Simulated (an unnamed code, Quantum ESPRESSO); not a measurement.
# Simulated XPS, UPS and emission spectra of MoSi2, part 5 of 7

What would valence photoemission of MoSi2 look like, and what sets its shape?

The unnamed code and Quantum ESPRESSO 7.5; DFT, PBE, plane-wave PAW, default files, scalar-relativistic (the session's first sound run).

So far, pressure (GPa): step 2 (the base run, PBE) 2.24; step 3 (with spin–orbit coupling, PBE spin-orbit) 2.24; step 4 (with PBEsol) -2.74; step 5 (the same cell in Quantum ESPRESSO) 1.95.

The database entry behind the starting cell is an old determination (1927), so it need not match the best structure at ambient conditions.

**7. Projected DOS and spectra**

Level of this step: DFT, PBE, plane waves, ultrasoft GBRV pseudopotentials, scalar-relativistic (Quantum ESPRESSO).

projwfc.x splits the states by atom and shell, which the spectra need, since each shell has its own cross section.

The input, projwfc.in:

```
&projwfc
  prefix = 'pes'
  outdir = './tmp'
  filpdos = 'pes'
  ngauss = 0
  degauss = 0.00735
  DeltaE = 0.05
  Emin = -19.95
  Emax = 28.05
/
```

On the command line:

```bash
$ OMP_NUM_THREADS=1 mpirun -n 2 projwfc.x -nk 2 -in projwfc.in > projwfc.out
```

Output:

```text
[banner, memory and clock lines left out]
Program PROJWFC v.7.5 starts

          URL

     ./tmp/pes.save/

     IMPORTANT: XC functional enforced from input :
     Exchange-correlation= PBE
                           (   1   4   3   4   0   0   0)
     Any further DFT definition will be discarded
     Please, verify this is what you really want

     G-vector sticks info

     Gaussian broadening (read from input): ngauss,degauss=   0    0.007350

     Calling projwave ....

  Problem Sizes
  natomwfc =           21
  nbnd     =           21
  nkstot   =         1063
  npwx     =         1179
  nkb      =           54

     Atomic states used for projection
     (read from pseudopotential files):

     state #   1: atom   1 (Mo ), wfc  1 (l=0 m= 1)
     state #   2: atom   1 (Mo ), wfc  2 (l=1 m= 1)
     state #   3: atom   1 (Mo ), wfc  2 (l=1 m= 2)
     state #   4: atom   1 (Mo ), wfc  2 (l=1 m= 3)
     state #   5: atom   1 (Mo ), wfc  3 (l=2 m= 1)
     state #   6: atom   1 (Mo ), wfc  3 (l=2 m= 2)
     state #   7: atom   1 (Mo ), wfc  3 (l=2 m= 3)
     state #   8: atom   1 (Mo ), wfc  3 (l=2 m= 4)
     state #   9: atom   1 (Mo ), wfc  3 (l=2 m= 5)
     state #  10: atom   1 (Mo ), wfc  4 (l=0 m= 1)
     state #  11: atom   1 (Mo ), wfc  5 (l=1 m= 1)
     state #  12: atom   1 (Mo ), wfc  5 (l=1 m= 2)
     state #  13: atom   1 (Mo ), wfc  5 (l=1 m= 3)
     state #  14: atom   2 (Si ), wfc  1 (l=0 m= 1)
     state #  15: atom   2 (Si ), wfc  2 (l=1 m= 1)
     state #  16: atom   2 (Si ), wfc  2 (l=1 m= 2)
     state #  17: atom   2 (Si ), wfc  2 (l=1 m= 3)
     state #  18: atom   3 (Si ), wfc  1 (l=0 m= 1)
     state #  19: atom   3 (Si ), wfc  2 (l=1 m= 1)
     state #  20: atom   3 (Si ), wfc  2 (l=1 m= 2)
     state #  21: atom   3 (Si ), wfc  2 (l=1 m= 3)

 k =   0.0000000000  0.0000000000  0.0000000000
==== e(   1) =   -44.70178 eV ====
     psi = 0.969*[#   1]+0.009*[#  10]+0.008*[#  14]+0.008*[#  18]+0.002*[#  15]
          +0.002*[#  19]
    |psi|^2 = 1.000
==== e(   2) =   -18.85793 eV ====
     psi = 0.973*[#   2]+0.012*[#  15]+0.012*[#  19]+0.002*[#  11]+0.001*[#  14]
          +0.001*[#  18]
    |psi|^2 = 1.000
==== e(   3) =   -18.75951 eV ====
     psi = 0.491*[#   3]+0.491*[#   4]+0.005*[#  12]+0.005*[#  13]+0.002*[#  16]
          +0.002*[#  17]+0.002*[#  20]+0.002*[#  21]
    |psi|^2 = 1.000
==== e(   4) =   -18.75951 eV ====
     psi = 0.491*[#   3]+0.491*[#   4]+0.005*[#  12]+0.005*[#  13]+0.002*[#  16]
          +0.002*[#  17]+0.002*[#  20]+0.002*[#  21]
    |psi|^2 = 1.000
==== e(   5) =     2.60018 eV ====
     psi = 0.472*[#  10]+0.245*[#  14]+0.245*[#  18]+0.023*[#   1]+0.005*[#  15]
          +0.005*[#  19]+0.004*[#   5]
    |psi|^2 = 1.000
==== e(   6) =     9.72140 eV ====
     psi = 0.402*[#   5]+0.278*[#  15]+0.278*[#  19]+0.033*[#  10]+0.006*[#   1]

    |psi|^2 = 0.998
==== e(   7) =    12.58987 eV ====
     psi = 0.292*[#  14]+0.292*[#  18]+0.166*[#  11]+0.118*[#  15]+0.118*[#  19]
          +0.009*[#   2]
    |psi|^2 = 0.994
==== e(   8) =    13.04374 eV ====
     psi = 0.974*[#   8]
    |psi|^2 = 0.974
==== e(   9) =    13.40403 eV ====
     psi = 0.273*[#   6]+0.273*[#   7]+0.112*[#  16]+0.112*[#  17]+0.112*[#  20]
          +0.112*[#  21]
    |psi|^2 = 0.997
==== e(  10) =    13.40403 eV ====
     psi = 0.273*[#   6]+0.273*[#   7]+0.112*[#  16]+0.112*[#  17]+0.112*[#  20]
          +0.112*[#  21]
    |psi|^2 = 0.997
==== e(  11) =    16.47274 eV ====
     psi = 0.976*[#   9]
    |psi|^2 = 0.976
==== e(  12) =    19.13244 eV ====
     psi = 0.199*[#  14]+0.199*[#  18]+0.195*[#  11]+0.181*[#  15]+0.181*[#  19]
          +0.002*[#   2]
    |psi|^2 = 0.957
==== e(  13) =    19.17704 eV ====

    |psi|^2 = 0.000
==== e(  14) =    19.69332 eV ====
     psi = 0.167*[#  16]+0.167*[#  17]+0.167*[#  20]+0.167*[#  21]+0.136*[#  12]
          +0.136*[#  13]
    |psi|^2 = 0.940
==== e(  15) =    19.69332 eV ====
     psi = 0.167*[#  16]+0.167*[#  17]+0.167*[#  20]+0.167*[#  21]+0.136*[#  12]
          +0.136*[#  13]
    |psi|^2 = 0.940
==== e(  16) =    20.11967 eV ====
     psi = 0.577*[#   5]+0.179*[#  15]+0.179*[#  19]+0.014*[#  10]+0.006*[#  14]
          +0.006*[#  18]
    |psi|^2 = 0.962
[...]
psi = 0.222*[#   6]+0.222*[#   7]+0.130*[#  16]+0.130*[#  17]+0.130*[#  20]
          +0.130*[#  21]
[...]
psi = 0.222*[#   6]+0.222*[#   7]+0.130*[#  16]+0.130*[#  17]+0.130*[#  20]
          +0.130*[#  21]
[...]
psi = 0.437*[#  10]+0.221*[#  14]+0.221*[#  18]+0.016*[#  15]+0.016*[#  19]
          +0.001*[#   1]
[...]
psi = 0.025*[#   8]
[...]
psi = 0.021*[#   9]
[...]
k =   0.0590532191  0.0590532191  0.0000000000
[...]
+0.006*[#  10]+0.002*[#  15]+0.002*[#  19]+0.001*[#  16]+0.001*[#  17]
          +0.001*[#  20]+0.001*[#  21]
[...]
psi = 0.972*[#   2]+0.012*[#  15]+0.012*[#  19]+0.002*[#  11]
[...]
+0.002*[#  17]+0.002*[#  20]+0.002*[#  21]+0.001*[#  10]
[...]
+0.002*[#  17]+0.002*[#  20]+0.002*[#  21]
[...]
+0.019*[#  13]+0.005*[#  15]+0.005*[#  19]+0.004*[#   5]+0.004*[#  16]
          +0.004*[#  17]+0.004*[#  20]+0.004*[#  21]
[...]
+0.074*[#   6]+0.074*[#   7]+0.014*[#  16]+0.014*[#  17]+0.014*[#  20]
          +0.014*[#  21]+0.006*[#   2]
[...]
+0.001*[#  20]+0.001*[#  21]
[...]
+0.116*[#  21]
[...]
+0.100*[#  21]+0.057*[#  11]+0.042*[#  15]+0.042*[#  19]+0.034*[#  14]
          +0.034*[#  18]+0.003*[#   2]
[...]
+0.004*[#  12]+0.004*[#  13]+0.001*[#   5]
[...]
+0.050*[#   6]+0.050*[#   7]+0.006*[#  16]+0.006*[#  17]+0.006*[#  20]
          +0.006*[#  21]+0.002*[#   2]
[...]
+0.007*[#  21]
[...]
+0.080*[#  12]+0.080*[#  13]+0.056*[#  15]+0.056*[#  19]+0.043*[#   9]
          +0.004*[#  10]+0.002*[#  14]+0.002*[#  18]
[...]
+0.132*[#  13]+0.011*[#   8]
[...]
+0.039*[#  10]+0.039*[#  16]+0.039*[#  17]+0.039*[#  20]+0.039*[#  21]
          +0.015*[#  14]+0.015*[#  18]+0.009*[#   9]
[...]
+0.120*[#  21]
[...]
+0.122*[#  21]+0.036*[#  11]+0.026*[#  15]+0.026*[#  19]+0.010*[#  14]
          +0.010*[#  18]
[...]
+0.012*[#  12]+0.012*[#  13]+0.006*[#  16]+0.006*[#  17]+0.006*[#  20]
[...]
+0.008*[#  10]+0.006*[#  14]+0.006*[#  18]
[...]
+0.039*[#   9]+0.036*[#  14]+0.036*[#  18]
[...]
+0.010*[#  19]+0.007*[#   5]+0.002*[#   3]+0.002*[#   4]
[...]
+0.010*[#  20]+0.010*[#  21]+0.002*[#   3]+0.002*[#   4]
[...]
k =   0.1771596574  0.1771596574  0.0000000000
[...]
+0.001*[#  17]+0.001*[#  20]+0.001*[#  21]
[...]
+0.003*[#  17]+0.003*[#  20]+0.003*[#  21]+0.001*[#   8]
[...]
+0.001*[#  16]+0.001*[#  17]+0.001*[#  20]+0.001*[#  21]
[...]
+0.006*[#  13]+0.001*[#  15]+0.001*[#  19]
[...]
+0.008*[#  14]+0.008*[#  18]+0.004*[#  10]
[...]
+0.042*[#  17]+0.042*[#  20]+0.042*[#  21]+0.001*[#   1]
[...]
+0.014*[#  20]+0.014*[#  21]+0.003*[#   3]+0.003*[#   4]
[...]
k =   0.2362128765  0.2362128765  0.0000000000
[...]
+0.005*[#  20]+0.005*[#  21]+0.002*[#  10]
[...]
+0.002*[#  17]+0.002*[#  20]+0.002*[#  21]
[...]
+0.003*[#  17]+0.003*[#  20]+0.003*[#  21]+0.002*[#   8]
[...]
+0.004*[#  21]+0.003*[#   3]+0.003*[#   4]+0.002*[#   1]
[...]
+0.028*[#  21]+0.018*[#  15]+0.018*[#  19]+0.004*[#   1]
[...]
+0.036*[#  18]+0.030*[#   1]+0.027*[#  15]+0.027*[#  19]
[...]
+0.018*[#  20]+0.018*[#  21]+0.004*[#   3]+0.004*[#   4]
[...]
k =   0.2952660956  0.2952660956  0.0000000000
[...]
+0.004*[#  17]+0.004*[#  20]+0.004*[#  21]+0.002*[#   8]
[...]
+0.036*[#  20]+0.036*[#  21]+0.001*[#   3]+0.001*[#   4]
[...]
+0.002*[#  16]+0.002*[#  17]+0.002*[#  20]+0.002*[#  21]
[...]
+0.045*[#  19]+0.024*[#   1]+0.016*[#  12]+0.016*[#  13]
[...]
k =   0.3543193148  0.3543193148  0.0000000000
[...]
k =   0.4133725339  0.4133725339  0.0000000000
[...]
k =   0.4724257530  0.4724257530  0.0000000000
[...]
k =   0.5314789722  0.5314789722  0.0000000000
[...]
psi = 0.001*[#   6]+0.001*[#   7]
[...]
k =   0.5905321913  0.5905321913  0.0000000000
[...]
psi = 0.976*[#   2]+0.007*[#  11]+0.006*[#  15]+0.006*[#  19]
[...]
k =   0.6495854104  0.6495854104  0.0000000000
[...]
k =  -0.7086386295 -0.7086386295  0.0000000000
[...]
psi = 0.970*[#   1]+0.021*[#  10]+0.003*[#  15]+0.003*[#  19]
[...]
psi = 0.999*[#   8]
[...]
k =   0.0590532191  0.0000000000  0.0240389647
[...]
psi = 0.965*[#   8]+0.002*[#  12]+0.002*[#  13]
[...]
k =   0.1181064383  0.0590532191  0.0240389647
[...]
psi = 0.972*[#   2]+0.011*[#  15]+0.011*[#  19]+0.002*[#  11]
[...]
k =   0.1771596574  0.1181064383  0.0240389647
[...]
psi = 0.971*[#   2]+0.011*[#  15]+0.011*[#  19]+0.003*[#  11]
[...]
k =   0.2362128765  0.1771596574  0.0240389647
[...]
k =   0.2952660956  0.2362128765  0.0240389647
[...]
k =   0.3543193148  0.2952660956  0.0240389647
[...]
k =   0.4133725339  0.3543193148  0.0240389647
[...]
+0.027*[#  17]+0.027*[#  20]+0.027*[#  21]+0.024*[
[... cut ...]
7]
[...]
k =   0.0590532191  1.1810643826 -0.0240389647
[...]
+0.013*[#  20]+0.013*[#  21]+0.006*[#  15]+0.006*[#  19]
[...]
+0.009*[#  13]+0.008*[#   5]+0.003*[#   9]+0.001*[#   8]
[...]
+0.010*[#  18]+0.002*[#  11]+0.002*[#  12]+0.002*[#  13]
[...]
k =  -1.2991708208 -0.1771596574 -0.0240389647
[...]
+0.008*[#   6]+0.008*[#   7]+0.004*[#  10]
[...]
+0.002*[#   3]+0.002*[#   4]+0.002*[#   9]
[...]
+0.001*[#   9]
[...]
+0.002*[#  14]+0.002*[#  18]+0.001*[#  11]
[...]
+0.003*[#  14]+0.003*[#  18]+0.002*[#   3]+0.002*[#   4]
[...]
+0.001*[#   1]
[...]
+0.006*[#  21]+0.003*[#   9]+0.002*[#  10]+0.001*[#   1]
[...]
+0.003*[#   8]+0.001*[#   6]+0.001*[#   7]
[...]
+0.003*[#  19]+0.002*[#   1]+0.001*[#  11]
[...]
+0.002*[#   8]
[...]
k =   0.0000000000  1.0629579443 -0.0000000000
[...]
+0.002*[#  17]+0.002*[#  20]+0.002*[#  21]
[...]
+0.022*[#  20]+0.022*[#  21]
[...]
+0.007*[#   4]+0.002*[#   8]
[...]
+0.002*[#   4]
[...]
+0.016*[#  12]+0.016*[#  13]
[...]
+0.008*[#  18]+0.002*[#   2]
[...]
+0.005*[#  21]
[...]
+0.002*[#  12]+0.002*[#  13]
[...]
+0.025*[#  12]+0.025*[#  13]
[...]
+0.004*[#  12]+0.004*[#  13]+0.003*[#  14]+0.003*[#  18]
[...]
+0.002*[#  18]
[...]
+0.044*[#   5]+0.038*[#  16]+0.038*[#  17]+0.038*[#  20]+0.038*[#  21]
          +0.006*[#  12]+0.006*[#  13]+0.002*[#   1]
[...]
+0.004*[#   7]
[...]
psi = 0.160*[#  14]+0.160*[#  18]+0.101*[#  16]+0.101*[#  17]+0.101*[#  20]
          +0.101*[#  21]+0.090*[#   6]+0.090*[#   7]+0.032*[#  15]+0.032*[#  19]
          +0.006*[#  11]+0.002*[#   2]
[...]
==== e(  19) =    26.10104 eV ====
     psi = 0.101*[#  10]+0.029*[#  14]+0.029*[#  18]+0.022*[#   5]+0.016*[#  16]
          +0.016*[#  17]+0.016*[#  20]+0.016*[#  21]+0.012*[#   8]+0.009*[#  12]
          +0.009*[#  13]+0.007*[#  15]+0.007*[#  19]+0.005*[#   1]+0.001*[#   3]
          +0.001*[#   4]
    |psi|^2 = 0.298
==== e(  20) =    27.45419 eV ====
     psi = 0.042*[#  12]+0.042*[#  13]+0.035*[#   9]
    |psi|^2 = 0.123
==== e(  21) =    27.71660 eV ====
     psi = 0.010*[#  16]+0.010*[#  17]+0.010*[#  20]+0.010*[#  21]+0.004*[#   6]
          +0.004*[#   7]+0.002*[#  15]+0.002*[#  19]+0.001*[#  11]
    |psi|^2 = 0.055

 k =   0.0590532191  1.1220111634 -0.0000000000
==== e(   1) =   -44.69423 eV ====
     psi = 0.898*[#   1]+0.024*[#  15]+0.024*[#  19]+0.015*[#  12]+0.015*[#  13]
          +0.007*[#  10]+0.004*[#  16]+0.004*[#  17]+0.004*[#  20]+0.004*[#  21]

    |psi|^2 = 1.000
==== e(   2) =   -18.86710 eV ====
     psi = 0.969*[#   2]+0.005*[#  11]+0.004*[#  14]+0.004*[#  18]+0.003*[#  15]
          +0.003*[#  19]+0.003*[#  16]+0.003*[#  17]+0.003*[#  20]+0.003*[#  21]

    |psi|^2 = 1.000
==== e(   3) =   -18.85552 eV ====
     psi = 0.485*[#   3]+0.485*[#   4]+0.006*[#  15]+0.006*[#  19]+0.002*[#  10]
          +0.002*[#  16]+0.002*[#  17]+0.002*[#  20]+0.002*[#  21]+0.002*[#  14]
          +0.002*[#  18]+0.001*[#   8]+0.001*[#  12]+0.001*[#  13]
    |psi|^2 = 1.000
==== e(   4) =   -18.75607 eV ====
     psi = 0.486*[#   3]+0.486*[#   4]+0.009*[#  12]+0.009*[#  13]+0.002*[#  16]
          +0.002*[#  17]+0.002*[#  20]+0.002*[#  21]
    |psi|^2 = 1.000
==== e(   5) =     4.90015 eV ====
     psi = 0.464*[#  11]+0.152*[#  14]+0.152*[#  18]+0.054*[#  15]+0.054*[#  19]
          +0.025*[#   2]+0.018*[#   6]+0.018*[#   7]+0.016*[#  16]+0.016*[#  17]
          +0.016*[#  20]+0.016*[#  21]
    |psi|^2 = 0.999
==== e(   6) =
```

Hardware: 2 MPI ranks of Arm Neoverse V1, shared host.

This step gave:

```
share of occupied states in no projected shell : 0.0074 of the occupied states in the window
DOS at the Fermi level                         : 0.2829 states/eV/cell
```

Simulated valence spectra by photon energy, shown to 13 eV, since a deeper line would dwarf them at some energies; the 100 % can be that line's tail at the edge; this run's widths, added to any smearing of the DOS itself: Gaussian 0.35 eV, Lorentzian 0.2 eV plus 0.08 an eV of depth. Table of intensity by binding energy, zero at the Fermi level; values in % of the maximum within 13 eV:

```csv
binding energy (eV),21.2 eV,150 eV,600 eV,1486.7 eV,8047.8 eV
-1.0,1.79,1.95,2.00,2.22,3.61
-0.5,3.05,3.07,3.22,3.44,4.77
0.0,10.4,9.24,10.2,10.4,10.8
0.5,34.1,27.3,32.2,32.4,29.4
1.0,40.8,35.4,39.3,39.5,37.0
1.5,50.1,49.9,50.0,50.0,49.3
2.0,85.7,87.4,86.0,85.8,84.9
2.5,95.1,94.8,95.2,95.5,97.1
3.0,60.4,63.0,62.0,62.9,71.6
3.5,39.8,45.7,42.6,43.8,57.2
4.0,27.3,35.5,30.8,32.1,46.7
4.5,17.9,27.1,21.5,22.5,35.0
5.0,15.7,27.4,19.7,20.3,31.4
5.5,15.0,28.7,19.3,19.6,29.8
6.0,13.7,26.8,17.8,18.2,28.9
6.5,10.4,20.4,14.2,15.1,27.3
7.0,8.86,17.6,12.8,14.3,29.0
7.5,8.70,18.2,13.4,15.5,33.9
8.0,8.75,19.7,14.3,17.1,39.9
8.5,8.51,20.5,14.8,18.0,44.7
9.0,7.89,19.7,14.3,17.7,45.6
9.5,6.15,16.9,12.0,15.1,41.0
10.0,4.32,13.6,9.41,12.2,35.1
10.5,3.05,11.3,7.64,10.2,31.2
11.0,2.04,9.53,6.37,8.75,28.7
11.5,-,7.94,5.31,7.52,26.3
12.0,-,6.38,4.32,6.30,23.3
12.5,-,4.93,3.43,5.15,19.9
```

Spectra as before, but with a recipe of its own (widths, and in some runs the light), which changes peak heights and what is resolved: Gaussian 0.35 eV, Lorentzian 0.2 eV plus 0.08 times the binding energy, unpolarised light, analyser at 54.7°, Fermi edge at 300 K; some photon energies differ too.

[end of part 5 of 7]

[Logs are printed without paths, hosts, clocks, repeated set-up lines and the standing remarks that a program may print on its own settings, such as how far it seeks lower states.]

[Hosts, paths, dates, database ids (printed as entryN), source tags and the programs' standing remarks are cut or masked in the printed files.]

[Maps of the electrostatic potential energy from the unnamed code leave out the sawtooth potential of an applied field or a dipole correction, so their vacuum need not be flat; work functions include it.]

[Peak lists hold at most the 14 tallest peaks of each spectrum; further lines can be left out.]
